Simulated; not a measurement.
## InAgTe2 (I-42d): a many-body input that goes wrong, and its mend

What is wrong with this input for InAgTe2 (I-42d)?

Calculated with an electronic-structure code; G0W0 on PBE, plane waves, PAW; PAW set soft_1.

In doubt: one-shot GW on d or f shells is unsure, so the values of those runs are not to be relied on.

## (1) The starting structure

It takes space group I-42d (No. 122, tetragonal). Conventional cell: a = 6.467 Å, b = 6.467 Å, c = 12.633 Å, α = 90.00°, β = 90.00°, γ = 90.00°. Nearest to In lie 4 Te at 2.74 Å. Nearest to Ag lie 4 Te at 2.82 Å. Nearest to Te lie 2 In at 2.74 Å and 2 Ag at 2.82 Å. Farther neighbours and most contacts between anions are not listed.

The cell and positions come from the Crystallography Open Database and are kept as given unless a step says otherwise. Spin-orbit coupling is left out unless a step names it.

## (2) First try

input.yaml

```yaml
crystal:
  lattice:
    - [-3.2336, 3.2336, 6.31655]
    - [3.2336, -3.2336, 6.31655]
    - [3.2336, 3.2336, -6.31655]
  atoms:
    - { symbol: In, position: [0.5, 0.5, 0.0] }
    - { symbol: In, position: [0.25, 0.75, 0.5] }
    - { symbol: Ag, position: [0.0, 0.0, 0.0] }
    - { symbol: Ag, position: [0.75, 0.25, 0.5] }
    - { symbol: Te, position: [0.375, 0.3868, 0.5118] }
    - { symbol: Te, position: [0.6132, 0.125, 0.9882] }
    - { symbol: Te, position: [0.875, 0.8632, 0.4882] }
    - { symbol: Te, position: [0.1368, 0.625, 0.0118] }
kpoints:
  mp_grid: { grid: [4, 4, 4] }
hamiltonian:
  xc: pbe
  pseudopotentials: { kind: paw, paw: { folder: soft_1 } }
scf:
  occupations: { method: fixed }
  max_iter: 2
gw:
  n_empty_bands: 278
  ecut_chi: 60
  qp_bands: [v2, c2]
  qp_kpoints: band_edges
  screening: { model: contour_deformation }
```

Run with:

```console
$ dft run input.yaml --threads 3 --pin off --max-ram 92160MiB --backend cuda --events-out ev --progress --plain --runs-dir out --devices 1 --max-vram 13GiB
```

Numbers of over 12 decimals in the logs are rounded to 6 here.

Log:

```text
GPUs: using 1 of 1 available (devices: 1).
Engine: dft, x86_64-unknown-linux-gnu
Pseudopotentials: kind: paw
Pseudopotential: In, paw, valence charge 13, recommended cutoff 420 eV (normal), soft_1/In.paw
Pseudopotential: Ag, paw, valence charge 19, recommended cutoff 420 eV (normal), soft_1/Ag.paw
Pseudopotential: Te, paw, valence charge 16, recommended cutoff 420 eV (normal), soft_1/Te.paw
Functional definition: PBE
  parameter kappa = 0.804
  parameter beta = 0.066725
  exchange = pbe_x(kappa = kappa, mu = beta*pi^2/3)
  correlation = pbe_c(beta = beta)
device memory: the entry about to start is reckoned to put 4.7 GiB on a device that reports 55.1 GiB free (of which the cap on the GPU budget leaves the run 13.0 GiB)
GPU FFT provider: cuFFT
GPU libraries: cuBLAS 13.8.2, cuFFT 12.4.0, cuSOLVER 12.3.4
Crystal: 8 atoms, lattice volume = 264.188 Å³
Basis set: ecut = 420 eV, 5149 PW (Γ)
Bands: 77, of which v1, the nominal top of the filled ones, is band 64 counted from 1 (63 counted from 0)
Symmetry: 8 space group operations
Space group: I-42d (ITA 122), of the structure as read, at distance tolerance 6.4e-5 Å
k-points: 13 of 64 (time reversal used)
Non-local potential: In, projectors of the file, l = 0: 2, l = 1: 2, l = 2: 2, l = 3: 1
Non-local potential: Ag, projectors of the file, l = 0: 3, l = 1: 2, l = 2: 2, l = 3: 1
Non-local potential: Te, projectors of the file, l = 0: 2, l = 1: 2, l = 2: 2, l = 3: 1
PAW form: soft (Blöchl's): semilocal exchange-correlation on the pseudo side does not see the compensation charge
PAW one-centre angular grid: In, 590 points (default); XC on 64 Gauss nodes
PAW one-centre angular grid: Ag, 590 points (default); XC on 64 Gauss nodes
PAW one-centre angular grid: Te, 590 points (default); XC on 64 Gauss nodes
Initial density: superposition of atomic densities (chi_scale 0.1, normalization cell, long waves kept (reshape's long-wave potential 0.01 eV rms))
Initial wavefunctions: pseudopotential atomic-orbital guess
GPU buffer pool allocated for 157464 grid points (all kernels)
GPU transforms: local potential and band sums: pruned to the plane-wave sphere, on 54×54×54
Functional: x = pbe(κ = 0.804, μ = 0.219515), c = pbe(β = 0.066725)
iter 1 solved again at ethr=9.07e-4 eV; its pass at ethr=3.10e-3 eV (dr2=1.16e0 eV) is discarded
SCF iter   1: F=—  HF=-54299.370329 eV  |F-HF|=—  |Δ(HF+E_count)|=         —  Δρ=2.19e-2  dr2=1.18e0  ethr=9.07e-4  ⟨swp⟩=13.5  Hψ=11152  notcnv=0
preconditioner: auto → Resta (q_TF=auto, 2.418 Å⁻¹)  ε∞=3.9  [insulator: Δε(μ)=0.297 eV  Ē_g=11.301 eV  n_scr=68 (ndim 8)  ℏωp=19.4 eV  f_vac=0.096  ε∞_Penn≈3.9]
SCF iter   2: F=—  HF=-54299.242580 eV  |F-HF|=—  |Δ(HF+E_count)|=   1.28e-1  Δρ=1.15e-2  dr2=2.74e-1  ethr=9.07e-4  ⟨swp⟩=9.8  Hψ=6825  notcnv=0
Error: did not converge after 2 iterations: dr2 = 2.74e-1 (threshold 1.00e-7), under the density mixer `msr1`, which `scf.mixing.algorithm: auto` chose by the deck's other keys (type `scf.mixing.algorithm: msr1` to keep it); at k-index 0, counted from 0 in this SCF's own list of k-points, the highest band that the last eigensolve's fill by count filled, 7.565415 eV, and the lowest that it left empty, 7.967022 eV, lay [...]
```

The job ended after 9.5 s (1 × NVIDIA H100 80GB HBM3 (shared by 6 runs) with 3 threads of AMD EPYC 7R13 (Zen 3), shared host; peak memory 0.92 GiB).

Q: What is the fault?

No converged result was reached; the numbers in the log don't describe the system.

The program's message: “Error: did not converge after 2 iterations: dr2 = 2.74e-1 (threshold 1.00e-7), under the density mixer `msr1`, which `scf.mixing.algorithm: auto` chose by the deck's other keys (type `scf.mixing.algor …”

The fault: too few SCF iterations. The ground state must converge before anything is built on it.

## (3) A better input

G0W0 replaces the xc potential by the self-energy, built once from these orbitals. Only a window of levels is corrected, while the sums run over the empty bands that the input names. This step takes PAW set soft_1 files.

input.yaml, as its differences from that of step 2:

```diff
@@ -21,6 +21,5 @@
   occupations: { method: fixed }
-  max_iter: 2
 gw:
-  n_empty_bands: 278
-  ecut_chi: 60
+  n_empty_bands: 461
+  ecut_chi: 84
   qp_bands: [v2, c2]
```

Log:

```text
GPUs: using 1 of 1 available (devices: 1).
[...]
GPU FFT provider: cuFFT
GPU libraries: cuBLAS 13.8.2, cuFFT 12.4.0, cuSOLVER 12.3.4
Crystal: 8 atoms, lattice volume = 264.188 Å³
Basis set: ecut = 420 eV, 5149 PW (Γ)
Bands: 77, of which v1, the nominal top of the filled ones, is band 64 counted from 1 (63 counted from 0)
[... 1 set-up line as in the run before ...]
[...]
k-points: 13 of 64 (time reversal used)
[...]
GPU buffer pool allocated for 157464 grid points (all kernels)
[...]
SCF iter   1: F=—  HF=-54299.366569 eV  |F-HF|=—  |Δ(HF+E_count)|=         —  Δρ=2.18e-2  dr2=1.16e0  ethr=3.10e-3  ⟨swp⟩=4.9  Hψ=3198  notcnv=0  defer=143
[...]
SCF iter   9: F=-54299.237822 eV  HF=-54299.237822 eV  |F-HF|=4.35e-8  |Δ(HF+E_count)|=   2.57e-7  Δρ=2.64e-6  dr2=2.34e-8  ethr=7.81e-11  ⟨swp⟩=14.7  Hψ=5216  notcnv=0
SCF 1 converged in 9 iterations: F = -54299.237822 eV  dr2 = 2.34e-8
[...]
0    63      7.5499   -19.6074     1.7448   -17.5485  0.7240     7.2222     7.2358  root
     0    64      7.6489   -19.7787     1.7956   -17.6680  0.7234     7.3201     7.3338  root
     0    65      8.0668   -10.3137    -3.2845   -13.8143  0.7476     8.2875     8.2827  root
     0    66      9.8333    -6.7706    -3.4244   -10.1577  0.7494     9.7961     9.7959  root
     1    63      6.9443   -19.2418     2.2108   -16.6439  0.7124     6.5270     6.5572  root
     1    64      7.3858   -19.4457     1.8726   -17.2324  0.7215     7.0274     7.0452  root
     1    65      9.2979   -10.9087    -3.3512   -14.4996  0.7339     9.5442     9.5376  root
     1    66      9.9327    -9.3457    -3.5966   -13.1291  0.7347    10.1231    10.1194  root
[...]
12    63      6.7253   -18.9148     2.3231   -16.1838  0.7102     6.2745     6.3174  root
    12    64      6.7253   -18.9148     2.3231   -16.1838  0.7102     6.2745     6.3174  root
    12    65      9.5827   -10.2355    -3.3908   -13.8127  0.7348     9.7727     9.7691  root
    12    66      9.5827   -10.2355    -3.3908   -13.8127  0.7348     9.7727     9.7691  root
[key lines of the parts left out:]
SCF converged after 9 iterations
Free energy (F): -54299.237822 eV
Fermi energy:    7.648886 eV
```

Run time: 72 s. Hardware: 1 × NVIDIA H100 80GB HBM3 (shared by 6 runs) with 3 threads; peak memory 2.4 GiB.

Reading the cycles: dr2 is the Hartree energy of the density residual (eV), the measure of convergence; HF is the Harris–Foulkes estimate of the energy, which meets the free energy F at convergence.

This step gave:

- bands summed: 525
- RPA ε∞ on this mesh (eigenvalues): 19.96, 19.96, 29.13
- plane waves in the screening matrix: 445
- q-points in the mesh: 64
- G0W0 gap on the mesh: 0.9488 eV
- k of the valence top: 0, 0, 0
- k of the conduction bottom: 0, 0, 0
- starting gap on the mesh: 0.4179 eV
- Z at the valence top: 0.7234
- Z at the conduction bottom: 0.7476
- least direct G0W0 gap on the computed points: 0.9488 eV

The gap on the mesh goes from 0.42 eV to 0.95 eV, a correction of +0.53 eV. Between the two edge states, bare exchange in place of the xc potential would open the gap by 5.61 eV, and correlation takes back 5.08 eV.

## (4) Outcome

```
first try  : not converged after 9.5 s
better run : G0W0 gap on the mesh 0.95 eV (4×4×4 mesh, 461 empty bands, screening to 84 eV, PAW set soft_1 files)
```

What this shows: The second run differs in: empty bands, screening cutoff (eV) and iteration cap. Bands and cutoff are finite, so the gap is not at the basis limit. The miss can reach some tenths of an eV and take either sign; the mesh is an error of its own. The 4×4×4 mesh is coarse for this cell (its supercell is 31 Å along the shortest edge). The RPA ε∞ on it, from the PBE start, is 19.96 and 29.13; such meshes misread the long-range screening, most where the gap is narrow. A d shell, filled or nearly so, lies near the gap. One-shot GW converges very slowly in bands there, not always from below, and on a semilocal start the gap tends to come out low; starts rich in exact exchange can overshoot instead. The many-body steps are scalar-relativistic: spin-orbit coupling is not in them.

[Paths, hosts, dates, memory and timing lines, banners, echoed tables and standing remarks are left out of the program output.]

[Logs are printed without paths, hosts, clocks, repeated set-up lines and the standing remarks that a program may print on its own settings, such as how far it seeks lower states.]

[Runs of the session that timed out or met a known fault of the program may be left out.]

[Cells called generated may have been cut or substituted from an entry of the Crystallography Open Database or the Materials Project.]

[Hosts, paths, dates, database ids (printed as entryN), source tags and the programs' standing remarks are cut or masked in the printed files.]
